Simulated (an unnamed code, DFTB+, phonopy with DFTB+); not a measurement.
## TiB2 (P6/mmm): a ladder of cost for phonons

Aim: how near do cheap force models come to DFT for the phonons of TiB2 (P6/mmm)?

Program: the unnamed code. Level of theory: DFT LDA, scalar-relativistic, plane waves, PAW (first level). Results are calculated unless marked as measured.

### Step 1. Starting point

It takes space group P6/mmm (No. 191, hexagonal). The conventional cell has a = 3.029 Å, b = 3.029 Å, c = 3.228 Å, α = 90.00°, β = 90.00°, γ = 120.00°. Ti has 12 B at 2.38 Å nearest. Nearest to B lie 3 B at 1.75 Å and 6 Ti at 2.38 Å. Farther neighbours are not listed.

### Step 2. A first look

A cheap run with smearing and empty bands tells whether the crystal has a gap, which sets the smearing width and the k meshes later on.

Contents of input.yaml:

```yaml
crystal:
  lattice:
    - [3.0292, 0.0, 0.0]
    - [-1.5146, 2.62336415, 0.0]
    - [0.0, 0.0, 3.2284]
  atoms:
    - { symbol: Ti, position: [0.0, 0.0, 0.0] }
    - { symbol: B, position: [0.33333333, 0.66666667, 0.5] }
    - { symbol: B, position: [0.66666667, 0.33333333, 0.5] }
kpoints:
  mp_grid: { grid: [6, 6, 6] }
hamiltonian:
  xc: lda
scf:
  occupations: { method: gaussian, width: 0.1 }
output:
  forces: true
  stress: true
  eigenvalues: true
```

The run is started by

```bash
$ dft run input.yaml --threads 2 --pin off --max-ram 5120MiB --backend cpu --events-out ev --progress --plain --runs-dir out
```

Numbers of over 12 decimals in the logs are rounded to 6 here.

Output:

```text
Engine: dft, x86_64-unknown-linux-gnu
Pseudopotentials: kind: paw
Pseudopotential: Ti, paw, valence charge 12, recommended cutoff 420 eV (normal), Ti.paw
Pseudopotential: B, paw, valence charge 3, recommended cutoff 420 eV (normal), B.paw
Functional definition: SPW92
  exchange = slater_x
  correlation = pw_c
Crystal: 3 atoms, lattice volume = 25.655 Å³
Basis set: ecut = 420 eV, 503 PW (Γ)
Bands: 13, of which v1, the nominal top of the filled ones, is band 9 counted from 1 (8 counted from 0)
Symmetry: 24 space group operations
Space group: P6/mmm (ITA 191), of the structure as read, at distance tolerance 2.9e-5 Å
k-points: 28 of 216
Non-local potential: Ti, projectors of the file, l = 0: 3, l = 1: 2, l = 2: 3, l = 3: 1
Non-local potential: B, projectors of the file, l = 0: 2, l = 1: 2, l = 2: 1
PAW form: soft (Blöchl's): semilocal exchange-correlation on the pseudo side does not see the compensation charge
[...]
E_core_change = 0.417619  (= ΣΔE_core)
  E_smearing   = -0.005393  (= −TS)
  E_closure    = 0.000000  (closes the sum)
  Σ components = -2753.218896   (vs F -2753.218896, Δ=0.00e0)
--- Forces (eV/Å), atoms counted from 1 ---
  atom   1  Ti    -0.00000000     0.00000000     0.00000000
  atom   2  B      0.00000000    -0.00000000     0.00000000
  atom   3  B      0.00000000    -0.00000000     0.00000000
  max |Σ_I F_I| component: 1.30e-16 eV/Å
--- Stress (GPa, compression-positive) ---
       -9.901705      -0.000000      -0.000000
        0.000000      -9.901705      -0.000000
       -0.000000      -0.000000     -13.137243
  P = ⅓ Tr σ = -10.9802 GPa (-109.802 kbar)
--- Band table (eV; the first three rows and the last of 28) ---
  k-point 0: bands = [... 5 lower, 12.2784, 12.2784, 12.6006, 12.7465, 16.7368, 16.7368, 18.5103, 18.5103]
  k-point 1: bands = [... 5 lower, 10.5144, 12.5687, 12.5687, 14.4777, 15.9980, 15.9980, 17.9034, 17.9034]
  k-point 2: bands = [... 5 lower, 8.4142, 13.3992, 13.3992, 15.0419, 15.0419, 15.8605, 16.4965, 16.4965]
  k-point 27: bands = [... 5 lower, 6.4365, 9.2090, 11.7654, 11.7654, 17.3418, 19.1269, 19.1269, 19.3838]
[key lines of the parts left out:]
SCF converged after 6 iterations
Free energy (F): -2753.218896 eV
Fermi energy:    14.623261 eV
```

Elapsed: 1.4 s, on 2 threads of Intel Xeon Platinum 8488C (Sapphire Rapids), shared host; peak memory 0.33 GiB.

Numbers from this step:

```
pressure          : -10.98 GPa
volume per atom   : 8.552 Å³
gap on the k-mesh : 0 eV
```

No gap opens on this mesh, so smearing is kept; the start stands at -11 GPa.

### Step 3. Rough relaxation

The start is far from rest, so a first relaxation with loose thresholds takes it most of the way.

input.yaml: that of step 2 with these lines changed.

```diff
@@ -10,3 +10,3 @@
 kpoints:
-  mp_grid: { grid: [6, 6, 6] }
+  mp_grid: { grid: [9, 9, 6] }
 hamiltonian:
@@ -19 +19,6 @@
   eigenvalues: true
+relax:
+  adjacent_minimum: "off"
+  f_tol: 0.05
+  max_steps: 80
+  cell: { stress_tol: 0.5 }
```

Output:

```text
[...]
Crystal: 3 atoms, lattice volume = 25.655 Å³
Basis set: ecut = 420 eV, 503 PW (Γ)
Bands: 13, of which v1, the nominal top of the filled ones, is band 9 counted from 1 (8 counted from 0)
Symmetry: 24 space group operations
[...]
k-points: 48 of 486
[...]
SCF iter   1: F=—  HF=-2753.262874 eV  |F-HF|=—  |Δ(HF+E_count)|=         —  Δρ=5.73e-3  dr2=4.56e-3  ethr=1.77e-3  ⟨swp⟩=4.4  Hψ=3049  notcnv=0
[...]
SCF iter   6: F=-2753.261190 eV  HF=-2753.261190 eV  |F-HF|=7.73e-12  |Δ(HF+E_count)|=  7.39e-10  Δρ=3.98e-7  dr2=2.15e-11  ethr=1.59e-11  ⟨swp⟩=1.5  Hψ=1711  notcnv=0
SCF 1 converged in 6 iterations: F = -2753.261190 eV  dr2 = 2.15e-11
[...]
0.000000      -0.100850      -0.000000
        0.000000      -0.000000      -0.075631
  P = ⅓ Tr σ = -0.0924 GPa (-0.924 kbar)
--- Band table (eV; the first three rows and the last of 48) ---
  k-point 0: bands = [... 5 lower, 12.8400, 12.8400, 13.4059, 13.4520, 17.6239, 17.6239, 19.5246, 19.5246]
  k-point 1: bands = [... 5 lower, 11.2235, 13.1480, 13.1480, 15.2947, 16.7903, 16.7903, 18.8626, 18.8626]
  k-point 2: bands = [... 5 lower, 9.0493, 14.0310, 14.0310, 15.7413, 15.7413, 16.7864, 17.3402, 17.3402]
  k-point 47: bands = [... 5 lower, 6.9848, 9.8811, 12.4031, 12.4031, 18.3142, 20.2368, 20.2368, 20.3935]
--- Relaxed structure (4 steps of the walk, 4 accepted, 1 SCFs on fresh bases) ---
  F+E_penalty+E_count = -2753.30368240 eV   max|allowed force component| = 1.604e-16 eV/Å   (the final SCF, on the basis selected at the relaxed cell)
  cell:  # Å, volume = 24.5306 Å³
    - [2.995138, 0, 0]
    - [-1.497569, 2.593865, 0]
    - [0, 0, 3.157499]
  atoms:
    - { symbol: Ti, position: [0, 0, 0] }
    - { symbol: B, position: [0.333333, 0.666667, 0.5] }
    - { symbol: B, position: [0.666667, 0.333333, 0.5] }
[key lines of the parts left out:]
SCF converged after 6 iterations
Free energy (F): -2753.303682 eV
Fermi energy:    15.668873 eV
```

The job ended after 2.4 s (2 threads; peak memory 0.36 GiB; 4.3 s of CPU time).

The steps of the relaxation:

```csv
step,energy less that of the first step (eV),largest force component (eV/Å),pressure (GPa),volume (Å³)
1,0.0000,0.0000,-11.26,25.66
2,-0.0417,0.0000,-2.44,24.73
3,-0.0441,0.0000,0.46,24.50
4,-0.0442,0.0000,0.01,24.53
5*,-0.0425,0.0000,-0.09,24.53
```

Relaxation steps marked * repeat the geometry before them on a plane-wave basis chosen anew for their cell, so energy and pressure can jump there.

The run keeps the 24 symmetry operations that it works with, so distortions that break them were not tested.

```
conventional cell, symmetrised  before  after  change
                         a (Å)   3.029  2.995  -1.1 %
                         b (Å)   3.029  2.995  -1.1 %
                         c (Å)   3.228  3.157  -2.2 %
              volume (Å³/atom)    8.55   8.18  -4.4 %
```

The relaxed structure:

```xyz
3
Lattice="2.9951 0.0000 0.0000 -1.4976 2.5939 0.0000 0.0000 0.0000 3.1575" Properties=species:S:1:pos:R:3 pbc="T T T"
Ti    0.0000    0.0000    0.0000
B     0.0000    1.7292    1.5787
B     1.4976    0.8646    1.5787
```

Worked out from the results:

```
pressure        : -0.09244 GPa
volume per atom : 8.177 Å³
```

### Step 4. Relaxing the cell and atoms

Harmonic phonons need atoms free of forces, and the cell at zero pressure is wanted, so the reference level first brings cell and atoms to rest.

Contents of input.yaml:

```yaml
crystal:
  lattice:
    - [2.9951377454, 0.0, 0.0]
    - [-1.4975688727, 2.5938653754, 0.0]
    - [0.0, 0.0, 3.1574986337]
  atoms:
    - { symbol: Ti, position: [0.0, 0.0, 0.0] }
    - { symbol: B, position: [0.3333333333, 0.6666666667, 0.5] }
    - { symbol: B, position: [0.6666666667, 0.3333333333, 0.5] }
kpoints:
  mp_grid: { grid: [15, 15, 12] }
hamiltonian:
  xc: lda
scf:
  occupations: { method: gaussian, width: 0.1 }
output:
  forces: true
  stress: true
  eigenvalues: true
  write_density: true
  write_potential: true
  elf: true
  volumetric_format: npy
relax:
  adjacent_minimum: "off"
  f_tol: 0.005
  max_steps: 80
  cell: { stress_tol: 0.05 }
```

Output:

```text
[...]
Crystal: 3 atoms, lattice volume = 24.531 Å³
Basis set: ecut = 420 eV, 467 PW (Γ)
Bands: 13, of which v1, the nominal top of the filled ones, is band 9 counted from 1 (8 counted from 0)
Symmetry: 24 space group operations
[...]
k-points: 189 of 2700
[...]
SCF iter   1: F=—  HF=-2753.305264 eV  |F-HF|=—  |Δ(HF+E_count)|=         —  Δρ=6.10e-3  dr2=4.87e-3  ethr=1.77e-3  ⟨swp⟩=4.4  Hψ=12007  notcnv=0
[...]
SCF iter   6: F=-2753.303472 eV  HF=-2753.303472 eV  |F-HF|=7.64e-11  |Δ(HF+E_count)|=  9.01e-10  Δρ=1.15e-6  dr2=1.77e-10  ethr=7.53e-11  ⟨swp⟩=4.6  Hψ=12205  notcnv=0
SCF 1 converged in 6 iterations: F = -2753.303472 eV  dr2 = 1.77e-10
[...]
relax step   1: F+E_penalty+E_count = -2753.30347159 eV  Δ(F+E_penalty+E_count) = +0.000e0 eV  max|allowed force component| = 3.022e-16 eV/Å  Δτ_max = 0.0000 Å  P = -0.096 GPa  Ω = 24.531 Å³  (6 SCF iters, dr2 threshold 1.00e-7 eV, accepted)
[...]
relax step   2: F+E_penalty+E_count = -2753.30350067 eV  Δ(F+E_penalty+E_count) = -2.909e-5 eV  max|allowed force component| = 3.022e-16 eV/Å  Δτ_max = 0.0000 Å  P = -0.042 GPa  Ω = 24.529 Å³  energy of the carried Pulay correction = +4.812e-6 eV  (6 SCF iters, dr2 threshold 1.51e-7 eV, accepted)
[...]
relax step   3: F+E_penalty+E_count = -2753.30350569 eV  Δ(F+E_penalty+E_count) = -5.021e-6 eV  max|allowed force component| = 2.591e-16 eV/Å  Δτ_max = 0.0000 Å  P = -0.042 GPa  Ω = 24.529 Å³  stress off target by 4.26e-2 GPa  SCF on the basis re-selected at this cell (its energy is not comparable with the rows above)  (7 SCF iters)
basis re-selected at this cell: Δ(F+E_penalty+E_count) = -5.021e-6 eV, ΔP = -0.000 GPa vs the last step (what re-selecting the basis moved, of the pressure what is left beyond the Pulay correction that the steps carried, after the strain that the cell walked since its last selection, with what the two solves' SCF thresholds leave and, on support functions, any second-order correction that the steps lacked; it is no m [...]
SCF converged after 7 iterations
Free energy (F): -2753.303506 eV
[...]
Internal energy: -2753.301468 eV  (E = F + TS)
E sigma→0 (E₀):  -2753.302487 eV
Entropy (-TS):   -0.002037 eV (-0.679 meV/atom)
Fermi energy:    15.630710 eV
[...]
--- Stress (GPa, compression-positive) ---
       -0.042561       0.000000      -0.000000
       -0.000000      -0.042561      -0.000000
       -0.000000      -0.000000      -0.041050
  P = ⅓ Tr σ = -0.0421 GPa (-0.421 kbar)
--- Band table (eV; the first three rows and the last of 189) ---
  k-point 0: bands = [... 5 lower, 12.8477, 12.8477, 13.4035, 13.4407, 17.6233, 17.6233, 19.5190, 19.5190]
  k-point 1: bands = [... 5 lower, 12.3501, 12.9251, 12.9251, 14.4012, 17.3586, 17.3586, 19.3444, 19.3444]
  k-point 2: bands = [... 5 lower, 11.2183, 13.1552, 13.1552, 15.2869, 16.7932, 16.7932, 18.8585, 18.8585]
  k-point 188: bands = [... 5 lower, 6.9852, 9.8762, 12.4066, 12.4066, 18.3094, 20.2332, 20.2332, 20.3955]
--- Relaxed structure (2 steps of the walk, 2 accepted, 1 SCFs on fresh bases) ---
[...]
cell:  # Å, volume = 24.5291 Å³
    - [2.994046, 0.0, 0]
    - [-1.497023, 2.592920, 0]
    - [0.0, 0, 3.159617]
  atoms:
    - { symbol: Ti, position: [0, 0, 0] }
    - { symbol: B, position: [0.333333, 0.666667, 0.500000] }
    - { symbol: B, position: [0.666667, 0.333333, 0.500000] }
```

The job ended after 4.5 s (2 threads; peak memory 0.43 GiB; 8.6 s of CPU time).

Little changed from the start: no atom moved by 0.005 Å and no cell edge by 0.1 %.

Numbers from this step:

```
pressure        : -0.04206 GPa
volume per atom : 8.176 Å³
```

### Step 5. Tight relaxation

Linear response wants forces and stress near zero, so the relaxation is tightened. Mesh or smearing change with it, which can move the cell a little.

Contents of input.yaml:

```yaml
crystal:
  lattice:
    - [2.9940464547, 0.0, 0.0]
    - [-1.4970232274, 2.5929202899, 0.0]
    - [0.0, 0.0, 3.1596172459]
  atoms:
    - { symbol: Ti, position: [0.0, 0.0, 0.0] }
    - { symbol: B, position: [0.3333333333, 0.6666666667, 0.5] }
    - { symbol: B, position: [0.6666666667, 0.3333333333, 0.5] }
kpoints:
  mp_grid: { grid: [15, 15, 12] }
hamiltonian:
  xc: lda
scf:
  occupations: { method: methfessel_paxton, width: 0.15 }
output:
  forces: true
  stress: true
  eigenvalues: true
relax:
  adjacent_minimum: "off"
  f_tol: 0.001
  max_steps: 60
  cell: { stress_tol: 0.01 }
```

Output:

```text
[...]
Crystal: 3 atoms, lattice volume = 24.529 Å³
Basis set: ecut = 420 eV, 467 PW (Γ)
Bands: 13, of which v1, the nominal top of the filled ones, is band 9 counted from 1 (8 counted from 0)
Symmetry: 24 space group operations
[...]
k-points: 189 of 2700
[...]
SCF iter   1: F=—  HF=-2753.304350 eV  |F-HF|=—  |Δ(HF+E_count)|=         —  Δρ=6.10e-3  dr2=4.87e-3  ethr=1.77e-3  ⟨swp⟩=4.4  Hψ=12221  notcnv=0
[...]
SCF iter   5: F=-2753.302532 eV  HF=-2753.302532 eV  |F-HF|=5.55e-9  |Δ(HF+E_count)|=   6.28e-8  S|Δr|=    0.00e0  Δρ=8.68e-6  dr2=1.32e-8  ethr=5.56e-10  ⟨swp⟩=5.2  Hψ=10957  notcnv=0
SCF 1 converged in 5 iterations: F = -2753.302532 eV  dr2 = 1.32e-8
[...]
relax step   1: F+E_penalty+E_count = -2753.30253152 eV  Δ(F+E_penalty+E_count) = +0.000e0 eV  max|allowed force component| = 1.172e-16 eV/Å  Δτ_max = 0.0000 Å  P = -0.050 GPa  Ω = 24.529 Å³  (5 SCF iters, dr2 threshold 1.00e-7 eV, accepted)
[...]
relax step   2: F+E_penalty+E_count = -2753.30253805 eV  Δ(F+E_penalty+E_count) = -6.525e-6 eV  max|allowed force component| = 3.454e-16 eV/Å  Δτ_max = 0.0000 Å  P = -0.014 GPa  Ω = 24.526 Å³  energy of the carried Pulay correction = +5.903e-6 eV  (3 SCF iters, dr2 threshold 6.53e-9 eV, accepted)
[...]
relax step   4: F+E_penalty+E_count = -2753.30253465 eV  Δ(F+E_penalty+E_count) = +5.658e-6 eV  max|allowed force component| = 4.318e-17 eV/Å  Δτ_max = 0.0000 Å  P = -0.000 GPa  Ω = 24.525 Å³  stress off target by 2.11e-3 GPa  SCF on the basis re-selected at this cell (its energy is not comparable with the rows above)  (3 SCF iters)
[...]
SCF converged after 3 iterations
Stability not checked: this state was not tested for a lower state beside it, because cold or Methfessel-Paxton smearing, or corrected tetrahedra, fill the levels in a way that the test cannot read (fill_not_monotonic; see scf.lower_state_search)
Free energy (F): -2753.302535 eV
[...]
Internal energy: -2753.302390 eV  (E = F + TS)
E sigma→0 (E₀):  -2753.302498 eV
Entropy (-TS):   -0.000145 eV (-0.048 meV/atom)
Fermi energy:    15.637816 eV
[...]
--- Stress (GPa, compression-positive) ---
        0.001038      -0.000000      -0.000000
       -0.000000       0.001038      -0.000000
       -0.000000      -0.000000      -0.002108
  P = ⅓ Tr σ = -0.0000 GPa (-0.000 kbar)
--- Band table (eV; the first three rows and the last of 189) ---
  k-point 0: bands = [... 5 lower, 12.8502, 12.8502, 13.4060, 13.4436, 17.6266, 17.6266, 19.5228, 19.5228]
  k-point 1: bands = [... 5 lower, 12.3527, 12.9276, 12.9276, 14.4040, 17.3618, 17.3618, 19.3481, 19.3481]
  k-point 2: bands = [... 5 lower, 11.2209, 13.1577, 13.1577, 15.2898, 16.7963, 16.7963, 18.8621, 18.8621]
  k-point 188: bands = [... 5 lower, 6.9874, 9.8787, 12.4093, 12.4093, 18.3129, 20.2373, 20.2373, 20.3996]
--- Relaxed structure (3 steps of the walk, 3 accepted, 1 SCFs on fresh bases) ---
[...]
cell:  # Å, volume = 24.5248 Å³
    - [2.993872, 2.8865864115895306e-11, 0.0]
    - [-1.496936, 2.592770, 0.0]
    - [0.0, 0.0, 3.159424]
  atoms:
    - { symbol: Ti, position: [0, 0, 0.0] }
    - { symbol: B, position: [0.333333, 0.666667, 0.500000] }
    - { symbol: B, position: [0.666667, 0.333333, 0.500000] }
```

Run time: 5.2 s. Hardware: 2 threads; peak memory 0.43 GiB.

Little changed from the start: no atom moved by 0.005 Å and no cell edge by 0.1 %.

Worked out from the results:

```yaml
pressure: -1.10e-5 GPa
volume_per_atom: 8.175 Å³
```

The pressure is down to 1.1e-5 GPa, small enough for phonons.

(Part 1 of 3 ends here.)

[Host names and launcher messages were left out of these logs when they were recorded.]

[Logs are printed without paths, hosts, clocks, repeated set-up lines and the standing remarks that a program may print on its own settings, such as how far it seeks lower states.]

[Hosts, paths, dates, database ids (printed as entryN), source tags and the programs' standing remarks are cut or masked in the printed files.]
